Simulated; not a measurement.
# H_i (bond centre, by O) in SnO2 (P4_2/mnm), charge +1, part 2 of 2

Wanted: the geometry of H_i (bond centre, by O) at charge +1 in SnO2 (P4_2/mnm), and the states that it brings. We take a cell of 72 host atoms with 1 H put in.

Plane-wave PAW DFT, r2SCAN; relaxation and single points of a defect supercell at fixed charge in a uniform background.

So far: Starting point; Geometry, r2SCAN.

### Step 3. Single point

Level of this step: plane-wave PAW DFT, r2SCAN; single point of a charged defect supercell on the structure relaxed with r2SCAN; PAW set soft_1.

Defect states can disperse in a cell of this size, so the energy is taken again at a 2×2×2 shifted mesh, on the relaxed structure. This run also reports how far each state near the gap is spread.

The sampling is now a 2×2×2 shifted mesh.

The input, qp1.point/input.yaml:

```yaml
crystal:
  checkpoint: "../qp1.relax.run"
  host: checkpoint
total_charge: 1
basis:
  ecutwfc: 500
  xc_grid: 2
hamiltonian:
  xc: r2scan
  pseudopotentials: { kind: paw, paw: { folder: soft_1 } }
kpoints:
  mp_grid: { grid: [2, 2, 2], shift: [0.5, 0.5, 0.5] }
scf:
  occupations: { method: fermi_dirac, width: 0.01 }
  max_iter: 60
output:
  forces: true
  eigenvalues: true
  charged_corrections:
    epsilon: [4.6, 4.6, 4.91]
    static_epsilon: [13.48, 13.48, 10.42]
    defect_position: [0.326493, 0.673507, 0.5]
  eigenstates: { localisation: true }
  populations: true
  band_densities: [{ bands: [v1, v1] }, { bands: [c1, c1] }]
  write_density: true
  write_potential: true
  volumetric_format: npy
  elf: true
checkpoint:
  read: "../qp1.relax.run"
  write: "../qp1.point.run"
  compress: false
  write_wavefunctions: false
  write_every: 100000
```

Run with:

```sh
> dft run input.yaml --threads 8 --pin off --max-ram 15073MiB --backend cpu --events-out ev --progress --plain --runs-dir out
```

Numbers of over 12 decimals in the logs are rounded to 6 here.

The log of the run:

```text
[...]
crystal.checkpoint: the structure is that of <dir>, a `relax` run, at its step 14: its result, under r2scan at a charge of 1 e; 73 atoms read, 0 with a starting moment; crystal.structure_sha256 for this input is
[...]
Crystal: 73 atoms, lattice volume = 869.415 Å³
Basis set: ecut = 500 eV, 22119 PW (Γ), exchange–correlation on 144×144×144 points (8 copies of the dense FFT grid, shifted against one another)
Bands: 385, of which v1, the nominal top of the filled ones, is band 312 counted from 1 (311 counted from 0)
Symmetry: 1 space group operations
[...]
k-points: 4 of 8 (time reversal used)
[...]
SCF iter   4: F=-172257.649694 eV  HF=-172257.649694 eV  |F-HF|=3.44e-8  |Δ(HF+E_count)|=   2.74e-6  Δρ=3.82e-6  dr2=7.35e-8  dr2_τ=7.88e-9  ethr=1.60e-11  ⟨swp⟩=13.2  Hψ=12688  notcnv=0
SCF 1 converged in 4 iterations: F = -172257.649694 eV  dr2 = 7.35e-8
[...]
SCF converged after 4 iterations
Free energy (F): -172257.649694 eV
[...]
Internal energy: -172257.649694 eV  (E = F + TS)
E sigma→0 (E₀):  -172257.649694 eV
Fermi energy:    10.291653 eV
[...]
--- Forces (eV/Å), atoms counted from 1 ---
  atom   1  Sn    -0.00008123     0.00102240     0.00199983
  atom   2  Sn     0.00597480    -0.00635709     0.00060258
  [... 22 atoms left out ...]
  atom  25  Sn     0.00549066    -0.00916407     0.00110638
  [... 1 atom left out ...]
  atom  27  O      0.00387178    -0.00696963    -0.00023962
  atom  28  O      0.00472280     0.01916299    -0.00157693
  atom  29  O      0.00368870     0.00414738    -0.00209266
  atom  30  O      0.00059045    -0.00320476    -0.00041235
  [... 4 atoms left out ...]
  atom  35  O      0.00314770     0.00460248    -0.00054348
  atom  36  O      0.00132957    -0.00413115     0.00344261
  [... 25 atoms left out ...]
  atom  62  Sn     0.00223442     0.00563057     0.00603084
  [... 5 atoms left out ...]
  atom  68  Sn     0.00046019     0.00676220    -0.00508404
  [... 4 atoms left out ...]
  atom  73  H     -0.00524186    -0.01444536     0.00102558
  max |Σ_I F_I| component: 2.43e-3 eV/Å
[...]
F Makov-Payne    = n/a  (the rows are of the electrons' constant alone; dft place-levels tells what screens the charge)
[...]
--- Band table (eV) ---
[...]
[... further k-points left out ...]
--- Löwdin populations: 73 sites ---
  site symbol       q [e]
     0     Sn     12.1350
     1     Sn     12.1304
  [... 22 atoms left out ...]
    24     Sn     12.1353
  [... 1 atom left out ...]
    26      O      6.8625
    27      O      6.7089
    28      O      6.8555
    29      O      6.8630
  [... 4 atoms left out ...]
    34      O      6.8555
    35      O      6.8629
  [... 25 atoms left out ...]
    61     Sn     12.1353
  [... 5 atoms left out ...]
    67     Sn     12.1353
  [... 4 atoms left out ...]
    72      H      0.6116
  spilling = 0.004992 (of n_electrons = 624.000000)
--- Band densities, each state counted as filled ---
  window                                       electrons  max residual (eV)  cut levels
  bands: [v1, v1]                               2.000000             2.5e-9           0
  bands: [c1, c1]                               2.000000             2.2e-4           0
```

It took 2.5 min on 8 threads of Arm Neoverse N1, shared host; peak memory 7.3 GiB; 19 min of CPU time.

Under r2SCAN at a 2×2×2 shifted mesh the largest force component on this structure is 0.02 eV/Å.

From eigenstates.tsv, first k-point; energies on the run's zero. The participation number counts the atoms that a state is spread over, of 73; bands count from 0.

| spin | band | energy (eV) | occupation | participation | largest share on | share |
| --- | --- | --- | --- | --- | --- | --- |
| both | 306 | 8.354 | 2.00 | 32.1 | O47 | 0.06 |
| both | 307 | 8.367 | 2.00 | 30.6 | O72 | 0.07 |
| both | 308 | 8.449 | 2.00 | 31.9 | O5 | 0.07 |
| both | 309 | 8.466 | 2.00 | 34.5 | O16 | 0.06 |
| both | 310 | 8.485 | 2.00 | 34.4 | O23 | 0.06 |
| both | 311 | 8.785 | 2.00 | 44.0 | O5 | 0.03 |
| both | 312 | 11.801 | 0.00 | 69.8 | Sn68 | 0.02 |
| both | 313 | 13.290 | 0.00 | 50.2 | Sn62 | 0.05 |
| both | 314 | 13.349 | 0.00 | 51.7 | Sn25 | 0.04 |
| both | 315 | 13.548 | 0.00 | 68.9 | Sn68 | 0.02 |
| both | 316 | 14.081 | 0.00 | 61.7 | Sn61 | 0.03 |

Under r2SCAN at the first k-point of a 2×2×2 shifted mesh, the highest filled state is spread over 44 of 73 atoms, and the lowest empty one, 3.02 eV above it, is spread over 70 of 73 atoms.

Löwdin populations of the atoms near the centre, and their excess over far atoms of the same element, which can also hold differences between inequivalent host sites (the log counts sites from 0):

| atom | distance from the centre (Å) | electrons | excess |
| --- | --- | --- | --- |
| O28 | 1.00 | 6.709 | -0.149 |
| Sn25 | 1.20 | 12.135 | 0.002 |
| H73 | 1.48 | 0.612 | - |
| O30 | 2.29 | 6.863 | 0.005 |
| O36 | 2.29 | 6.863 | 0.005 |
| O29 | 2.30 | 6.856 | -0.002 |
| O35 | 2.31 | 6.856 | -0.002 |
| Sn62 | 2.92 | 12.135 | 0.002 |

Smooth density of the highest filled band in the ab plane at fractional z = 0.500, through the centre, with atoms of Sn and O and H within 0.45 Å of it.

Ten steps, logarithmic in the rise over the least value, from '_' (0.000 Å⁻³) to '@' (0.068 Å⁻³), each cell a mean:
```
__..==++==..______......______::====::..____......____
--==##%%++::______________..::==%%##==..______________
==####++--..____________..--**%%%%**--..____________..
--++++::________________..--**##++....______________..
..::::..__________________..--==::____________________
____________________________....______________________
__________________________..____________________..::..
::______________________....__________________..==++==
--..________________..::::________________..::::##%%**
--__________________..::..________________::++%%%%%%**
__________________________________________::++##%%--..
__..----::..__________________..::::..____..::====::__
__::**##++--..________________::++++::..______....____
--==%%@@##==..____________..--++####--..____________..
++@@@@##++--..____________::**%%##==::..____________::
==##%%++__________________::==**++__________________::
::====--__________________..::::..__________________..
......______________________________________________..
..__________________..::::..__________________..::::::
::__________________--++++--..________________::++++==
--..____________::::++@@%%++::____________..::--%%@@**
::____________..==##@@%%##==::____________::++%%@@%%**
______________..--##%%**....______________::++%%%%--..
____..::..____..::==++--..______....______..--====::__
```
Columns run along a (9.5 Å), rows up along b (9.5 Å). Atoms in or near the plane, at fractional coordinates: Sn at (0.25, 0.25), O at (0.09, 0.40), O at (0.40, 0.10), Sn at (0.23, 0.76), O at (0.09, 0.91), O at (0.42, 0.62), Sn at (0.75, 0.25), O at (0.59, 0.40), O at (0.90, 0.10), Sn at (0.75, 0.75), O at (0.59, 0.89), O at (0.90, 0.60), H at (0.48, 0.70).

Smooth density of the lowest empty band in the ab plane at fractional z = 0.500, through the centre, with atoms of Sn and O and H within 0.45 Å of it.

Ten even steps from '_' (-0.41 × 1e-2 Å⁻³) to '@' (3.66 × 1e-2 Å⁻³), each cell a mean:
```
....::................................................
..==##++....................::****::..................
..==**==....................::##%%--..................
....::......::::::............::--....::::::::........
................::::................::::....::::......
......::::______::::..............::::..____::::......
......::::......::::..............::::..__..::........
........::::::::::..................::::::::..........
..........::::::....--**--............::::....::==--..
....................++@@**....................==%%##::
......................::......................::==--..
......................................................
....::........................::::....................
..--##++....................::@@@@--..................
..--**++....................::##**::..................
....::......::::::............::......::::::::........
..........::....::::................::::..::::........
........::..____..::..............::::____..::::......
........::..____::::..............::::..__..::........
........::::::::::..................::::::::..........
............::::....--==::............::::....::==--..
..................::**@@==....................==%%**::
....................==++::....................::==--..
......................................................
```
Columns run along a (9.5 Å), rows up along b (9.5 Å). Atoms in or near the plane, at fractional coordinates: Sn at (0.25, 0.25), O at (0.09, 0.40), O at (0.40, 0.10), Sn at (0.23, 0.76), O at (0.09, 0.91), O at (0.42, 0.62), Sn at (0.75, 0.25), O at (0.59, 0.40), O at (0.90, 0.10), Sn at (0.75, 0.75), O at (0.59, 0.89), O at (0.90, 0.60), H at (0.48, 0.70).

Electrostatic potential energy in the ab plane at fractional z = 0.500, through the centre, with atoms of Sn and O and H within 0.45 Å of it. With pseudopotentials it is smooth inside the atoms' cores, unlike the true potential.

Values in eV, 13 rows by 16 columns, each cell a mean:
```
  1 -18   1  14  14  15  13  11   5 -10   6  15  14  14  13  12
  1 -22  -8   0   1  10  13  14  -2 -26  -9   5   2   8  13  14
 15   9  -9  -2  -7  -4  11  13  12   6   0 -10  -3 -11  10  15
 15  11 -10  -1  -6  -5   6 -10  -1  11  -2  -8   5 -13  10  15
 15  13   8  -1   0   3 -24 -23   6  12  10  -1  -4  -2 -17   0
 12  13  14  14  14  10 -12  -6  11  13  14  14  14   3 -23  -8
 10   5  12  16  15  14  12  11   9   4  12  16  16  15  12  10
  0 -27 -12  12  12  13  13  13  -2 -27 -11  12  12  13  13  13
 12  -5  -2  -8 -10   2  12  15  11  -5  -2  -8 -10   2  12  15
 16  13  -7   1   9 -13  10  15  16  12  -7   2   9 -13  11  15
 15  13   2 -11 -10  -4   2  12  15  13   2 -11 -10  -4   1  12
 13  13  12   9   9  -3 -27 -10  13  13  12   9   9  -5 -27  -9
 11  13  15  15  15  11  -4   4  11  13  15  15  15  11  -3   5
```
Columns run along a (9.5 Å; values clipped at the 3rd and 97th percentile), rows up along b (9.5 Å). Atoms in or near the plane, at fractional coordinates: Sn at (0.25, 0.25), O at (0.09, 0.40), O at (0.40, 0.10), Sn at (0.23, 0.76), O at (0.09, 0.91), O at (0.42, 0.62), Sn at (0.75, 0.25), O at (0.59, 0.40), O at (0.90, 0.10), Sn at (0.75, 0.75), O at (0.59, 0.89), O at (0.90, 0.60), H at (0.48, 0.70).

From the caveats of place-levels on the r2SCAN run of this state at a 2×2×2 shifted mesh, each cut to its opening words:

- charge +1: it parts from the run at its places by a charge that spreads by about 4.1 Å along one vector (1.7 Å or more is wide), by its potential at epsilon [4.6, 4.6, [...]
- charge +1: its displacements don't fall off away from the defect: farther atoms stand 0.019 Å off the host's places

### Step 4. Results

* charge: +1
* total moment: none, the run has no spin polarisation
* energy gained in the first finished relaxation of this state as set up: 13.21 eV, from the start as set up
* largest displacement from the places given at the start: 1.49 Å
* neighbours of H73: O 0.99, O 2.09, O 2.32, O 2.32, Sn 2.42, O 2.50, O 2.50 Å
* highest filled state at the first k-point: spread over 44 of 73 atoms
* lowest empty state at the first k-point: 3.02 eV above it, spread over 70 of 73 atoms

**Reading.** At charge +1 the cell relaxes by 13.21 eV from its start (a figure that depends in part on that start) in its first finished relaxation; after the last one (r2SCAN) atoms stand up to 1.49 Å from the places given at the start; at the first k-point the highest filled state is spread over 44 of 73 atoms and the lowest empty one lies 3.02 eV above it. place-levels (r2SCAN) holds charge +1 at 0 μB, and puts (+1/0) at 1.81 eV (with band filling) (no change of the lowest state) above the valence top, with a gap of 1.80 eV. The energy fell by 13.207 eV from the randomly displaced start; against the sites as typed, H73 ends farthest off, by 1.49 Å, once the mean shift is taken out. H73 ends 1.48 Å from where it was put, so the defect's name tells the start alone. Against a neutral run at the same places, place-levels reads the difference in charge as wide (4.13 Å where it is widest against the cell, wide from 1.66 Å); the carrier so read can be that of either run. Keep in mind: r2SCAN makes the gap too small and tends to spread out bound carriers; spin–orbit coupling, which can matter with heavy atoms, is left out.

[Logs are printed without paths, hosts, clocks, repeated set-up lines and the standing remarks that a program may print on its own settings, such as how far it seeks lower states.]

[Hosts, paths, dates, database ids (printed as entryN), source tags and the programs' standing remarks are cut or masked in the printed files.]

[A defect's name tells the site on which it was built; relaxed atoms can leave that site.]

[For some hosts the program warned that the k-mesh of the response run may be too coarse for force constants and the static dielectric constant; such warnings are not shown here.]
